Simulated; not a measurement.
# CaO (Lime, Fm-3m) under uniaxial strain along [110], part 2 of 3

Wanted: the shifts of the zone-centre modes of CaO (Lime, Fm-3m) with strain.

DFT LDA, scalar-relativistic, plane waves, PAW; PAW set soft_1.

So far. Step 3 (Tight relaxation): The forces vanish by symmetry and the pressure is -0.003 GPa, within the tolerances set. The cell now holds 13.04 Å³/atom.

**4. Zone-centre response at rest**

The modes at rest are the reference of the series, and the response to a field gives the dielectric tensor and the Born charges.

input.yaml reads:

```yaml
crystal:
  lattice:
    - [0.0, 2.3536805521, 2.3536805521]
    - [2.3536805521, 0.0, 2.3536805521]
    - [2.3536805521, 2.3536805521, 0.0]
  atoms:
    - { symbol: O, position: [0.5, 0.5, 0.5] }
    - { symbol: Ca, position: [0.0, 0.0, 0.0] }
kpoints:
  mp_grid: { grid: [8, 8, 8] }
hamiltonian:
  xc: lda
  pseudopotentials: { kind: paw, paw: { folder: soft_1 }, xc_functional: pbe }
scf:
  occupations: { method: fixed }
output:
  eigenvalues: true
phonons:
  method: dfpt
  dielectric: true
  rigid_motions: translations
```

Run with:

```
$ dft run input.yaml --threads 4 --pin off --max-ram 10240MiB --backend cpu --events-out ev --progress --plain --runs-dir out
```

Numbers of over 12 decimals in the logs are rounded to 6 here.

What it wrote:

```text
[...]
Crystal: 2 atoms, lattice volume = 26.078 Å³
Basis set: ecut = 420 eV, 531 PW (Γ), exchange–correlation on 48×48×48 points (8 copies of the dense FFT grid, shifted against one another)
Bands: 12, of which v1, the nominal top of the filled ones, is band 8 counted from 1 (7 counted from 0)
Symmetry: 48 space group operations
k-points: 59 of 512 (irreducible under 8 space group operations, time reversal used)
[...]
SCF iter   1: F=—  HF=-2332.354627 eV  |F-HF|=—  |Δ(HF+E_count)|=         —  Δρ=1.11e-1  dr2=2.89e0  ethr=3.10e-3  ⟨swp⟩=4.0  Hψ=4151  notcnv=0  defer=6
[...]
SCF iter   9: F=-2331.648079 eV  HF=-2331.648079 eV  |F-HF|=3.64e-12  |Δ(HF+E_count)|=  2.23e-11  Δρ=1.01e-7  dr2=2.91e-12  ethr=1.00e-12  ⟨swp⟩=7.2  Hψ=4286  notcnv=0
SCF 1 converged in 9 iterations: F = -2331.648079 eV  dr2 = 2.91e-12
[...]
DFPT response loops at Γ: preconditioner auto → none (the input reference at scf.mixing.eps_inf says where Resta's filter doesn't serve); β = 0.50; Broyden in place of MSR1
── the response to a field inside a basis, on 8×8×8 k-points: an SCF that follows is theirs, and a resumed run solves both again ──
Bands: 9, of which v1, the nominal top of the filled ones, is band 8 counted from 1 (7 counted from 0)
k-points: 60 of 512 (irreducible under 12 space group operations)
[...]
Eigensolver: Dense (60 Hₖ)
SCF iter   1: F=—  HF=-2331.649956 eV  |F-HF|=—  |Δ(HF+E_count)|=         —  Δρ=5.84e-4  dr2=1.29e-5  ethr=1.00e-1
[...]
SCF iter   4: F=-2331.649954 eV  HF=-2331.649954 eV  |F-HF|=1.04e-9  |Δ(HF+E_count)|=   9.20e-7  Δρ=1.41e-5  dr2=1.48e-8  ethr=2.56e-8
SCF 1 converged in 4 iterations: F = -2331.649954 eV  dr2 = 1.48e-8
[...]
SCF converged after 9 iterations
Free energy (F): -2331.648079 eV
[...]
Internal energy: -2331.648079 eV  (E = F + TS)
E sigma→0 (E₀):  -2331.648079 eV
Fermi energy:    8.007815 eV
[...]
--- Band table (eV; the first three rows and the last of 59) ---
  k-point 0: bands = [... 4 lower, -7.3202, 8.0078, 8.0078, 8.0078, 13.0990, 14.2775, 14.2775, 14.2775]
  k-point 1: bands = [... 4 lower, -7.0142, 7.4393, 7.7681, 7.7681, 13.7918, 14.2416, 14.5682, 14.5682]
  k-point 2: bands = [... 4 lower, -6.4388, 6.3622, 7.2602, 7.2602, 14.3292, 15.2787, 15.3343, 15.3343]
  k-point 58: bands = [... 4 lower, -6.5413, 6.5980, 6.9379, 6.9379, 14.3960, 14.3960, 16.8291, 17.9781]
--- Phonons (Γ-DFPT): 2 representative perturbations + reference, on 59 of 512 k-points (Σ response iterations 7) ---
  k mesh reduced under 8 symmetry operations, with k and −k counted as one. Each operation leaves every solved perturbation unchanged. A smaller set is not considered because the run solves the response to a homogeneous field
  ASR residual: 7.795e-5 → 0.000e0 eV/Å²; symmetrization residual: 1.687e-8 eV/Å²
  ASR residual per site (eV/Å²): 7.80e-5 1.09e-5
  Γ frequencies (cm⁻¹): 0.00 0.00 0.00 290.66 290.66 290.66
  ε∞ (high-frequency dielectric tensor):
        3.881526     0.000000    -0.000000
        0.000000     3.881526     0.000000
       -0.000000     0.000000     3.881526
  ε⁰ (static dielectric tensor: ions relaxed, cell fixed):
       14.896847    -0.000000     0.000000
       -0.000000    14.896847    -0.000000
        0.000000    -0.000000    14.896847
  ε⁰ − ε∞ (ionic part):
       11.015321    -0.000000     0.000000
       -0.000000    11.015321    -0.000000
        0.000000    -0.000000    11.015321
  softest optical mode at Γ: 290.66 cm⁻¹; the repairs (sum rule, projections) moved no ω² at Γ by more than (1.15 cm⁻¹)²
  Born effective charges Z* (e; rows j = field, columns β = displacement):
    site 0:
        -2.37474   -0.00000    0.00000
         0.00000   -2.37474    0.00000
        -0.00000   -0.00000   -2.37474
    site 1:
         2.37474    0.00000   -0.00000
        -0.00000    2.37474   -0.00000
         0.00000    0.00000    2.37474
  Z* charge neutrality: 5.098e-4 e pre-enforcement
  solved inside a basis spanned on kpoints, on 8×8×8 k-points, its susceptibility summed on 12×12×12: ε∞ is read to err by 8.8e-3, Z* by 1.1e-2 e (field_mesh: kpoints solves on kpoints); Z* is corrected for what the basis lacks
  optical modes at Γ without the LO–TO term, one row a degenerate level:
      ω (cm⁻¹)  modes    IR ((D/Å)²/amu)
        290.66      3            34.1350
  optical modes at Γ + LO–TO along q̂ = [1.0000, 0.0000, 0.0000]:
      ω (cm⁻¹)  modes    IR ((D/Å)²/amu)
        290.66      2            22.7567
        569.42      1            11.3783
  optical modes at Γ + LO–TO along q̂ = [0.0000, 1.0000, 0.0000]:
      ω (cm⁻¹)  modes    IR ((D/Å)²/amu)
        290.66      2            22.7567
        569.42      1            11.3783
  optical modes at Γ + LO–TO along q̂ = [0.0000, 0.0000, 1.0000]:
      ω (cm⁻¹)  modes    IR ((D/Å)²/amu)
        290.66      2            22.7567
        569.42      1            11.3783
```

Wall time 21 s (4 threads of Intel Xeon at 2.50GHz (Skylake/Cascade Lake), shared host); peak memory 0.4 GiB; 48 s of CPU time.

In the SCF lines HF is the Harris–Foulkes energy and dr2 the Hartree energy of the density residual, in eV; the loop may stop once dr2 is under the threshold and the program's other checks hold. Hψ counts applications of the Hamiltonian.

Numbers from this step:

| Item | Value |
| --- | --- |
| sum-rule residual before enforcement | 7.80e-5 eV/Å² |
| miss of the charge sum rule | 5.10e-4 e |
| estimated error of the dielectric tensor | 0.008776 |
| estimated error of the Born charges | 0.01084 e |
| point group | m-3m |
| highest optical mode at the zone centre (no LO-TO term) | 290.7 cm⁻¹ |
| lowest optical zone-centre mode | 290.7 cm⁻¹ |
| mean high-frequency dielectric constant | 3.882 |
| largest Born charge (third of the trace) | -2.375 e |
| mean static dielectric constant | 14.90 |
| top of the zone-centre spectrum with the field | 569.4 cm⁻¹ |

Without the LO-TO term. Patterns of degenerate modes are one choice out of their space. Modes at Γ, with each element's share of the kinetic energy:

```csv
mode,frequency (cm⁻¹),symmetry,O %,Ca %
1,0.0,acoustic,29,71
2,0.0,acoustic,29,71
3,0.0,acoustic,29,71
4,290.7,T1u,71,29
5,290.7,T1u,71,29
6,290.7,T1u,71,29
```

Displacements in mode 5 (290.7 cm⁻¹), the largest set to 1:
```
O1   0.00  1.00  0.00
Ca2  0.00 -0.40  0.00
```

Optical modes at the zone centre, without and with the macroscopic field of the longitudinal modes; each column is sorted by frequency, so a row need not hold one and the same mode. Modes with and without the field, by row:

```csv
rank among optical modes,no field (cm⁻¹),"q along (1, 0, 0) (cm⁻¹)"
1,290.7,290.7
2,290.7,290.7
3,290.7,569.4
```

Born charge (rows field, columns displacement) (e), principal values of the symmetric part by kind of site:

```csv
atom,atoms with these values,low,middle,high,mean
O1,1,-2.37,-2.37,-2.37,-2.37
Ca2,1,2.37,2.37,2.37,2.37
```

In full for O1:

```
-2.37  0.00  0.00
 0.00 -2.37  0.00
 0.00  0.00 -2.37
```

High-frequency dielectric tensor:

```
3.88 0.00 0.00
0.00 3.88 0.00
0.00 0.00 3.88
```

Static dielectric tensor (ions relaxed, fixed cell):

```
14.90  0.00  0.00
 0.00 14.90  0.00
 0.00  0.00 14.90
```

Transverse modes. Lines of the infrared spectrum (strongest = 100):

```csv
position (cm⁻¹),label,relative intensity
291,T1u,100
```

Before it was imposed, the acoustic sum rule was missed by 7.8e-5 eV/Å² and the charge sum rule by 5.1e-4 e. Small misses are needed for a sound result but don't prove that mesh and cutoff are converged. The lowest optical mode is real, 291 cm⁻¹.

**5. Relaxation of a member: uniaxial strain of +4 % along [110]**

The cell takes a uniaxial strain of +4 % along [110]. The strained length and the angles are held, while the rest of the cell and the atoms relax.

input.yaml, the sections that differ from step 4:

```yaml
crystal:
  lattice:
    - [0.0564254528, 2.3914023213, 2.3405315706]
    - [2.3914023213, 0.0564254528, 2.3405315706]
    - [2.4478277741, 2.4478277741, -1.0e-10]
  atoms:
    - { symbol: O, position: [0.5, 0.5, 0.5] }
    - { symbol: Ca, position: [0.0, 0.0, 0.0] }
  conventional_axes: [[0, 0, 1], [1, -1, 0], [1, 1, -1]]
output:
  forces: true
  stress: true
  eigenvalues: true
relax:
  adjacent_minimum: "off"
  f_tol: 0.001
  max_steps: 60
  cell: { stress_tol: 0.01, fix: [a, angles] }
# kpoints, hamiltonian, scf: as in step 4
# phonons: removed
```

What it wrote:

```text
[...]
Crystal: 2 atoms, lattice volume = 26.755 Å³
Basis set: ecut = 420 eV, 531 PW (Γ)
Bands: 12, of which v1, the nominal top of the filled ones, is band 8 counted from 1 (7 counted from 0)
Symmetry: 8 space group operations
[...]
k-points: 95 of 512
[...]
k-point 94: bands = [... 4 lower, -7.2818, 6.5685, 7.2474, 7.4778, 11.1686, 16.1132, 16.8835, 17.5477]
--- Relaxed structure (5 steps of the walk, 5 accepted, 2 SCFs on fresh bases) ---
[...]
cell:  # Å, volume = 26.6398 Å³
    - [0.059089, 2.388739, 2.335764]
    - [2.388739, 0.059089, 2.335764]
    - [2.4478277741, 2.4478277741, -5.000027071177976e-11]
  atoms:
    - { symbol: O, position: [0.5, 0.5, 0.500000] }
    - { symbol: Ca, position: [0, 0, 0] }
[key lines of the parts left out:]
SCF converged after 6 iterations
Free energy (F): -2331.622618 eV
Fermi energy:    7.831430 eV
P = ⅓ Tr σ = -2.5618 GPa (-25.618 kbar)
```

The job ended after 17 s (4 threads; peak memory 0.33 GiB).

The steps of the relaxation:

```csv
step,energy less that of the first step (eV),largest force component (eV/Å),pressure (GPa),volume (Å³)
1,0.0000,0.0000,-3.07,26.76
2,-0.0005,0.0000,-2.45,26.62
3,-0.0005,0.0000,-2.57,26.64
4,-0.0005,0.0000,-2.56,26.64
5*,-0.0002,0.0000,-2.58,26.64
6,-0.0002,0.0000,-2.56,26.64
7*,-0.0002,0.0000,-2.56,26.64
```

Relaxation steps marked * repeat the geometry before them on a plane-wave basis chosen anew for their cell, so energy and pressure can jump there.

The run keeps the 8 symmetry operations that it works with, so distortions that break them were not tested.

```csv
"conventional cell, symmetrised",before,after,change
a (Å),3.302,3.295,-0.2 %
b (Å),3.462,3.462,-0.0 %
c (Å),4.681,4.672,-0.2 %
volume (Å³/atom),13.38,13.32,-0.4 %
```

The relaxed structure:

```xyz
2
Lattice="0.0591 2.3887 2.3358 2.3887 0.0591 2.3358 2.4478 2.4478 0.0000" Properties=species:S:1:pos:R:3 pbc="T T T"
O     2.4478    2.4478    2.3358
Ca    0.0000    0.0000    0.0000
```

This step gave:

* pressure: -2.562 GPa
* gap on the k-mesh: 3.337 eV
* volume per atom: 13.32 Å³

The forces vanish by symmetry.

The cell shrank by 0.4 % in volume.

**6. Modes of this member: uniaxial strain of +4 % along [110]**

The zone-centre modes follow for uniaxial strain of +4 % along [110].

input.yaml, the sections that differ from step 5:

```yaml
crystal:
  lattice:
    - [0.0590888869, 2.3887388872, 2.3357644915]
    - [2.3887388872, 0.0590888869, 2.3357644915]
    - [2.4478277741, 2.4478277741, -1.0e-10]
  atoms:
    - { symbol: O, position: [0.5, 0.5, 0.5] }
    - { symbol: Ca, position: [0.0, 0.0, 0.0] }
output:
  eigenvalues: true
phonons:
  method: dfpt
# kpoints, hamiltonian, scf: as in step 5
# relax: removed
```

What it wrote:

```text
zone centre: on kpoints.mp_grid the ground state, and the responses unless they are solved on pairs of k-points, stand on 150 of the mesh's 512 k-points, reduced under 4 symmetry operations, with k and −k counted as one. Each operation leaves every solved displacement unchanged or reverses it
[...]
Crystal: 2 atoms, lattice volume = 26.640 Å³
Basis set: ecut = 420 eV, 531 PW (Γ), exchange–correlation on 48×48×48 points (8 copies of the dense FFT grid, shifted against one another)
Bands: 12, of which v1, the nominal top of the filled ones, is band 8 counted from 1 (7 counted from 0)
Symmetry: 8 space group operations
k-points: 150 of 512 (irreducible under 4 space group operations)
[...]
SCF iter   1: F=—  HF=-2332.357521 eV  |F-HF|=—  |Δ(HF+E_count)|=         —  Δρ=1.12e-1  dr2=3.05e0  ethr=3.10e-3  ⟨swp⟩=4.0  Hψ=10583  notcnv=0  defer=13
[...]
SCF iter   9: F=-2331.622619 eV  HF=-2331.622619 eV  |F-HF|=9.09e-13  |Δ(HF+E_count)|=  3.00e-11  Δρ=2.55e-8  dr2=1.17e-13  ethr=1.00e-12  ⟨swp⟩=7.5  Hψ=10672  notcnv=0
SCF 1 converged in 9 iterations: F = -2331.622619 eV  dr2 = 1.17e-13
[...]
SCF converged after 9 iterations
Free energy (F): -2331.622619 eV
[...]
Internal energy: -2331.622619 eV  (E = F + TS)
E sigma→0 (E₀):  -2331.622619 eV
Fermi energy:    7.831430 eV
[...]
--- Band table (eV; the first three rows and the last of 150) ---
  k-point 0: bands = [... 4 lower, -7.5246, 7.6684, 7.8063, 7.8314, 12.6084, 13.6675, 14.1057, 14.1943]
  k-point 1: bands = [... 4 lower, -7.2465, 7.1523, 7.5346, 7.6229, 13.2812, 13.7714, 14.2743, 14.4679]
  k-point 2: bands = [... 4 lower, -6.7063, 6.1139, 7.0376, 7.1782, 13.9934, 14.5751, 15.0308, 15.1839]
  k-point 149: bands = [... 4 lower, -7.2818, 6.5685, 7.2474, 7.4778, 11.1686, 16.1132, 16.8835, 17.5477]
[...]
ASR residual: 2.103e-5 → 0.000e0 eV/Å²; symmetrization residual: 4.022e-8 eV/Å²
  ASR residual per site (eV/Å²): 5.77e-6 2.10e-5
  Γ frequencies (cm⁻¹): 0.00 0.00 0.00 248.77 252.97 315.54
  non-analytic LO–TO correction: not included (Born effective charges unavailable; polar crystals: no LO–TO splitting at Γ)
```

It took 20 s on 4 threads; peak memory 0.43 GiB.

Numbers from this step:

```
sum-rule residual before enforcement                    : 2.10e-5 eV/Å²
point group                                             : mmm
highest optical mode at the zone centre (no LO-TO term) : 315.5 cm⁻¹
lowest optical zone-centre mode                         : 248.8 cm⁻¹
```

Without the LO-TO term. Patterns of degenerate modes are one choice out of their space. Modes at Γ, with each element's share of the kinetic energy:

```csv
mode,frequency (cm⁻¹),symmetry,O %,Ca %
1,0.0,acoustic,29,71
2,0.0,acoustic,29,71
3,0.0,acoustic,29,71
4,248.8,B3u,71,29
5,253.0,B2u,71,29
6,315.5,B1u,71,29
```

Displacements in mode 4 (248.8 cm⁻¹), the largest set to 1:
```
O1   1.00 -1.00  0.00
Ca2 -0.40  0.40  0.00
```

Displacements in mode 6 (315.5 cm⁻¹), the largest set to 1:
```
O1   0.00  0.00  1.00
Ca2  0.00  0.00 -0.40
```

Without the LO-TO term the lowest optical mode is real, 249 cm⁻¹, and the highest lies at 315.5 cm⁻¹.

Between step 4 and this run (strain 4 %) the value for the highest optical mode at the zone centre (no LO-TO term) moves from 291 cm⁻¹ to 316 cm⁻¹ (+9 %).

**7. Relaxation of a member: uniaxial strain of -4 % along [110]**

The cell takes a uniaxial strain of -4 % along [110]. The strained length and the angles are held, while the rest of the cell and the atoms relax.

input.yaml, the sections that differ from step 6:

```yaml
crystal:
  lattice:
    - [-0.0584031337, 2.3179364638, 2.364398669]
    - [2.3179364638, -0.0584031337, 2.364398669]
    - [2.2595333301, 2.2595333301, 0.0]
  atoms:
    - { symbol: O, position: [0.5, 0.5, 0.5] }
    - { symbol: Ca, position: [0.0, 0.0, 0.0] }
  conventional_axes: [[0, 0, 1], [1, -1, 0], [1, 1, -1]]
output:
  forces: true
  stress: true
  eigenvalues: true
relax:
  adjacent_minimum: "off"
  f_tol: 0.001
  max_steps: 60
  cell: { stress_tol: 0.01, fix: [a, angles] }
# kpoints, hamiltonian, scf: as in step 6
# phonons: removed
```

What it wrote:

```text
[...]
Crystal: 2 atoms, lattice volume = 25.391 Å³
Basis set: ecut = 420 eV, 519 PW (Γ)
Bands: 12, of which v1, the nominal top of the filled ones, is band 8 counted from 1 (7 counted from 0)
Symmetry: 8 space group operations
[...]
k-points: 95 of 512
[...]
k-point 94: bands = [... 4 lower, -6.8622, 6.9309, 7.8496, 8.0987, 11.7410, 16.9260, 17.6473, 18.3535]
--- Relaxed structure (5 steps of the walk, 5 accepted, 2 SCFs on fresh bases) ---
[...]
cell:  # Å, volume = 25.5123 Å³
    - [-0.062614, 2.322148, 2.367315]
    - [2.322148, -0.062614, 2.367315]
    - [2.2595333301, 2.2595333301, 0.0]
  atoms:
    - { symbol: O, position: [0.5, 0.5, 0.500000] }
    - { symbol: Ca, position: [0, 0, 0] }
[key lines of the parts left out:]
SCF converged after 5 iterations
Free energy (F): -2331.619374 eV
Fermi energy:    8.403890 eV
P = ⅓ Tr σ = 2.9584 GPa (29.584 kbar)
```

Run time: 13 s. Hardware: 4 threads; peak memory 0.33 GiB; 29 s of CPU time.

(Part 2 of 3 ends here.)

[Logs are printed without paths, hosts, clocks, repeated set-up lines and the standing remarks that a program may print on its own settings, such as how far it seeks lower states.]

[Hosts, paths, dates, database ids (printed as entryN), source tags and the programs' standing remarks are cut or masked in the printed files.]
